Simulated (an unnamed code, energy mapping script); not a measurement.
# CrI2 monolayer: J from the energies of magnetic orders, part 2 of 2

How strongly do the moments of CrI2 monolayer couple under LDA+U (2.45 eV)? The plan is to run several orders and fit a Heisenberg model.

LDA with U = 2.45 eV on Cr d, ortho-atomic projectors; plane waves, U on orthogonalised atomic orbitals unless named otherwise, collinear spin, no spin–orbit coupling.

So far. Step 8 (Run 5 (parallel; cell C, 9 atoms)): The run ends ferromagnetic. For each magnetic atom its energy differs from the parallel run of the first cell by -0.03 meV, an error that one common reference would have brought in. Step 9 (Run 6 (uncompensated ++−; cell C, 9 atoms)): The run ends ferrimagnetic, 1.61 meV a magnetic atom below the parallel order of its cell.

### 10. Order 7: parallel, cell D of 9 atoms

This run holds the same structure in another cell (a 4.403 → 13.208 Å, b 11.841 → 3.947 Å).

Input file input.yaml:

```yaml
crystal:
  lattice:
    - [13.207640769, 1.74e-07, 0.0]
    - [-1.769264923, 3.528207039, 0.0]
    - [0.0, 0.0, 18.26583]
  atoms:
    - { symbol: Cr, position: [0.0, 0.0, 0.5], spin: 3.0 }
    - { symbol: Cr, position: [0.333333333, 0.0, 0.5], spin: 3.0 }
    - { symbol: Cr, position: [0.666666667, 0.0, 0.5], spin: 3.0 }
    - { symbol: I, position: [0.083425333, 0.625138, 0.410603] }
    - { symbol: I, position: [0.416758667, 0.625138, 0.410603] }
    - { symbol: I, position: [0.750092, 0.625138, 0.410603] }
    - { symbol: I, position: [0.249908, 0.374862, 0.589397] }
    - { symbol: I, position: [0.583241333, 0.374862, 0.589397] }
    - { symbol: I, position: [0.916574667, 0.374862, 0.589397] }
magnetization:
  spin_polarized: true
kpoints:
  mp_grid: { grid: [3, 9, 1] }
hamiltonian:
  xc: lda
  hubbard:
    sites:
      - { species: Cr, l: d, u_eff: 2.45 }
      - { site: 0, l: d, u_eff: 2.45, starting_ns: [{ spin: up, occupation_matrix: cr1_major }, { spin: down, occupation_matrix: cr1_minor }] }
      - { site: 1, l: d, u_eff: 2.45, starting_ns: [{ spin: up, occupation_matrix: cr1_major }, { spin: down, occupation_matrix: cr1_minor }] }
      - { site: 2, l: d, u_eff: 2.45, starting_ns: [{ spin: up, occupation_matrix: cr1_major }, { spin: down, occupation_matrix: cr1_minor }] }
    projectors: ortho-atomic
    occupation_matrices:
      cr1_major:
        matrix:
          - [0.994, -0.001, -0.001, 0.0, 0.0]
          - [-0.001, 0.909, 0.158, -0.083, 0.067]
          - [-0.001, 0.158, 0.673, 0.172, -0.126]
          - [0.0, -0.083, 0.172, 0.902, 0.066]
          - [0.0, 0.067, -0.126, 0.066, 0.941]
      cr1_minor:
        matrix:
          - [0.036, 0.006, 0.003, 0.002, 0.002]
          - [0.006, 0.071, -0.039, 0.018, -0.028]
          - [0.003, -0.039, 0.129, -0.054, 0.033]
          - [0.002, 0.018, -0.054, 0.067, -0.012]
          - [0.002, -0.028, 0.033, -0.012, 0.06]
scf:
  occupations: { method: fermi_dirac, width: 0.03 }
output:
  eigenvalues: true
```

Command:

```console
$ dft run input.yaml --threads 4 --pin off --max-ram 8192MiB --backend cpu --events-out ev --progress --plain --runs-dir out
```

Wall time 70 s (4 threads of Arm Neoverse V2, shared host); peak memory 3 GiB; 4.4 min of CPU time.

The run ends ferromagnetic. For each magnetic atom its energy differs from the parallel run of the first cell by 0.00 meV, an error that one common reference would have brought in.

### 11. Run 8 (uncompensated ++−; cell D, 9 atoms)

This order reverses 0 of the 2 neighbours at 3.95 Å, 2.67 of the 4 neighbours at 4.40 Å and 2.67 of the 4 neighbours at 7.11 Å, counted for an average magnetic atom.

Changes to input.yaml since step 10:

```diff
@@ -8,3 +8,3 @@
     - { symbol: Cr, position: [0.333333333, 0.0, 0.5], spin: 3.0 }
-    - { symbol: Cr, position: [0.666666667, 0.0, 0.5], spin: 3.0 }
+    - { symbol: Cr, position: [0.666666667, 0.0, 0.5], spin: -3.0 }
     - { symbol: I, position: [0.083425333, 0.625138, 0.410603] }
@@ -26,3 +26,3 @@
       - { site: 1, l: d, u_eff: 2.45, starting_ns: [{ spin: up, occupation_matrix: cr1_major }, { spin: down, occupation_matrix: cr1_minor }] }
-      - { site: 2, l: d, u_eff: 2.45, starting_ns: [{ spin: up, occupation_matrix: cr1_major }, { spin: down, occupation_matrix: cr1_minor }] }
+      - { site: 2, l: d, u_eff: 2.45, starting_ns: [{ spin: up, occupation_matrix: cr1_minor }, { spin: down, occupation_matrix: cr1_major }] }
     projectors: ortho-atomic
```

It took 81 s on 4 threads; peak memory 3 GiB; 5.2 min of CPU time.

The run ends ferrimagnetic, 2.73 meV a magnetic atom below the parallel order of its cell.

### 12. Run 9 (parallel; cell E, 9 atoms)

A new cell needs its own zero of energy.

This run holds the same structure in another cell (a 13.208 → 7.109 Å, b 3.947 → 11.841 Å, γ 116.6 → 33.6°).

Input file input.yaml:

```yaml
crystal:
  lattice:
    - [0.864017077, 7.056414136, 0.0]
    - [-5.307794769, 10.584621117, 0.0]
    - [0.0, 0.0, 18.26583]
  atoms:
    - { symbol: Cr, position: [0.0, 0.0, 0.5], spin: 3.0 }
    - { symbol: Cr, position: [0.0, 0.333333333, 0.5], spin: 3.0 }
    - { symbol: Cr, position: [0.0, 0.666666667, 0.5], spin: 3.0 }
    - { symbol: I, position: [0.250276, 0.041528667, 0.410603] }
    - { symbol: I, position: [0.250276, 0.374862, 0.410603] }
    - { symbol: I, position: [0.250276, 0.708195333, 0.410603] }
    - { symbol: I, position: [0.749724, 0.625138, 0.589397] }
    - { symbol: I, position: [0.749724, 0.958471333, 0.589397] }
    - { symbol: I, position: [0.749724, 0.291804667, 0.589397] }
magnetization:
  spin_polarized: true
kpoints:
  mp_grid: { grid: [8, 4, 1] }
hamiltonian:
  xc: lda
  hubbard:
    sites:
      - { species: Cr, l: d, u_eff: 2.45 }
      - { site: 0, l: d, u_eff: 2.45, starting_ns: [{ spin: up, occupation_matrix: cr1_major }, { spin: down, occupation_matrix: cr1_minor }] }
      - { site: 1, l: d, u_eff: 2.45, starting_ns: [{ spin: up, occupation_matrix: cr1_major }, { spin: down, occupation_matrix: cr1_minor }] }
      - { site: 2, l: d, u_eff: 2.45, starting_ns: [{ spin: up, occupation_matrix: cr1_major }, { spin: down, occupation_matrix: cr1_minor }] }
    projectors: ortho-atomic
    occupation_matrices:
      cr1_major:
        matrix:
          - [0.994, -0.001, -0.001, 0.0, 0.0]
          - [-0.001, 0.909, 0.158, -0.083, 0.067]
          - [-0.001, 0.158, 0.673, 0.172, -0.126]
          - [0.0, -0.083, 0.172, 0.902, 0.066]
          - [0.0, 0.067, -0.126, 0.066, 0.941]
      cr1_minor:
        matrix:
          - [0.036, 0.006, 0.003, 0.002, 0.002]
          - [0.006, 0.071, -0.039, 0.018, -0.028]
          - [0.003, -0.039, 0.129, -0.054, 0.033]
          - [0.002, 0.018, -0.054, 0.067, -0.012]
          - [0.002, -0.028, 0.033, -0.012, 0.06]
scf:
  occupations: { method: fermi_dirac, width: 0.03 }
output:
  eigenvalues: true
```

Wall time 96 s (4 threads); peak memory 3.4 GiB; 6.2 min of CPU time.

The run ends ferromagnetic. For each magnetic atom its energy differs from the parallel run of the first cell by 0.00 meV, an error that one common reference would have brought in.

### 13. Run 10 (uncompensated ++−; cell E, 9 atoms)

This order reverses 1.33 of the 2 neighbours at 3.95 Å, 2.67 of the 4 neighbours at 4.40 Å and 0 of the 4 neighbours at 7.11 Å, counted for an average magnetic atom.

Changes to input.yaml since step 12:

```diff
@@ -8,3 +8,3 @@
     - { symbol: Cr, position: [0.0, 0.333333333, 0.5], spin: 3.0 }
-    - { symbol: Cr, position: [0.0, 0.666666667, 0.5], spin: 3.0 }
+    - { symbol: Cr, position: [0.0, 0.666666667, 0.5], spin: -3.0 }
     - { symbol: I, position: [0.250276, 0.041528667, 0.410603] }
@@ -26,3 +26,3 @@
       - { site: 1, l: d, u_eff: 2.45, starting_ns: [{ spin: up, occupation_matrix: cr1_major }, { spin: down, occupation_matrix: cr1_minor }] }
-      - { site: 2, l: d, u_eff: 2.45, starting_ns: [{ spin: up, occupation_matrix: cr1_major }, { spin: down, occupation_matrix: cr1_minor }] }
+      - { site: 2, l: d, u_eff: 2.45, starting_ns: [{ spin: up, occupation_matrix: cr1_minor }, { spin: down, occupation_matrix: cr1_major }] }
     projectors: ortho-atomic
```

It took 93 s on 4 threads; peak memory 3.4 GiB; 6 min of CPU time.

The run ends ferrimagnetic, 3.05 meV a magnetic atom below the parallel order of its cell.

### 14. The fit

Each energy difference is a sum of couplings weighted by the pairs that the order reverses. A few near shells are fitted to the differences by least squares. Energies are those extrapolated to zero occupation width, not the free energies F.

The orders side by side; each is measured from the parallel order in the same cell and on the same mesh:

```tsv
order	atoms	energy (meV a magnetic atom)	moments (μB)	moments kept as typed	opposed neighbours at 3.95, 4.40, 7.11 Å
parallel in cell A	6	0.00	3.72	yes	0, 0, 0
compensated +− in cell A	6	0.76	3.70	yes	2, 2, 2
parallel in cell B	6	0.00	3.72	yes	0, 0, 0
compensated +− in cell B	6	-5.37	3.71	yes	0, 4, 4
parallel in cell C	9	0.00	3.72	yes	0, 0, 0
uncompensated ++− in cell C	9	-1.61	3.70 to 3.71	yes	1.33, 1.33, 2.67
parallel in cell D	9	0.00	3.72	yes	0, 0, 0
uncompensated ++− in cell D	9	-2.73	3.71 to 3.71	yes	0, 2.67, 2.67
parallel in cell E	9	0.00	3.72	yes	0, 0, 0
uncompensated ++− in cell E	9	-3.05	3.70 to 3.71	yes	1.33, 2.67, 0
```

The Heisenberg fit (each pair counts twice, positive J is ferromagnetic):

```tsv
pair	distance (Å)	neighbours	J (meV)
Cr–Cr	3.95	2	0.493
Cr–Cr	4.40	4	-0.692
Cr–Cr	7.11	4	0.0507
```

Limits of this fit: it misses the energies by up to 1.4 meV, so no temperature is drawn.

### 15. What came out

| Item | Value |
| --- | --- |
| lowest order tried | compensated +− in cell B |
| largest fitted value, Cr–Cr at 4.40 Å | -0.692 meV |

What this shows: Of the orders tried, CrI2 monolayer prefers the order “compensated +− in cell B” under LDA+U (2.45 eV), with 0 of 2 neighbours at 3.95 Å, 4 of 4 neighbours at 4.40 Å and 4 of 4 neighbours at 7.11 Å opposed. The largest fitted coupling is the Cr–Cr pair at 4.40 Å, antiferromagnetic at -0.69 meV. The orders also reverse pairs at 7.89 Å, which are not fitted, so the fitted values hold their part too. With 5 differences for 3 couplings the fit misses by 1.4 meV at most, which is not small: farther shells, terms beyond the Heisenberg form or the mesh can cause that. In the fitted orders moments change by up to 0.57 % against the parallel run of the same cell, so their size stays put. The program narrowed the symmetry for the carried occupation matrices. Where that marks an ordered orbital filling, bonds of one length need not share one coupling; each fitted J is a mean over the bonds that the orders reverse.

[Logs and program files are shortened in this print: banners, set-up blocks, solver, clock and traceback lines can be left out without a mark of their own.]

[Logs are printed without paths, hosts, clocks, repeated set-up lines and the standing remarks that a program may print on its own settings, such as how far it seeks lower states.]

[Hosts, paths, dates, database ids (printed as entryN), source tags and the programs' standing remarks are cut or masked in the printed files.]

[Where a cell is said to come from a database of computed structures, the database is the Materials Project.]
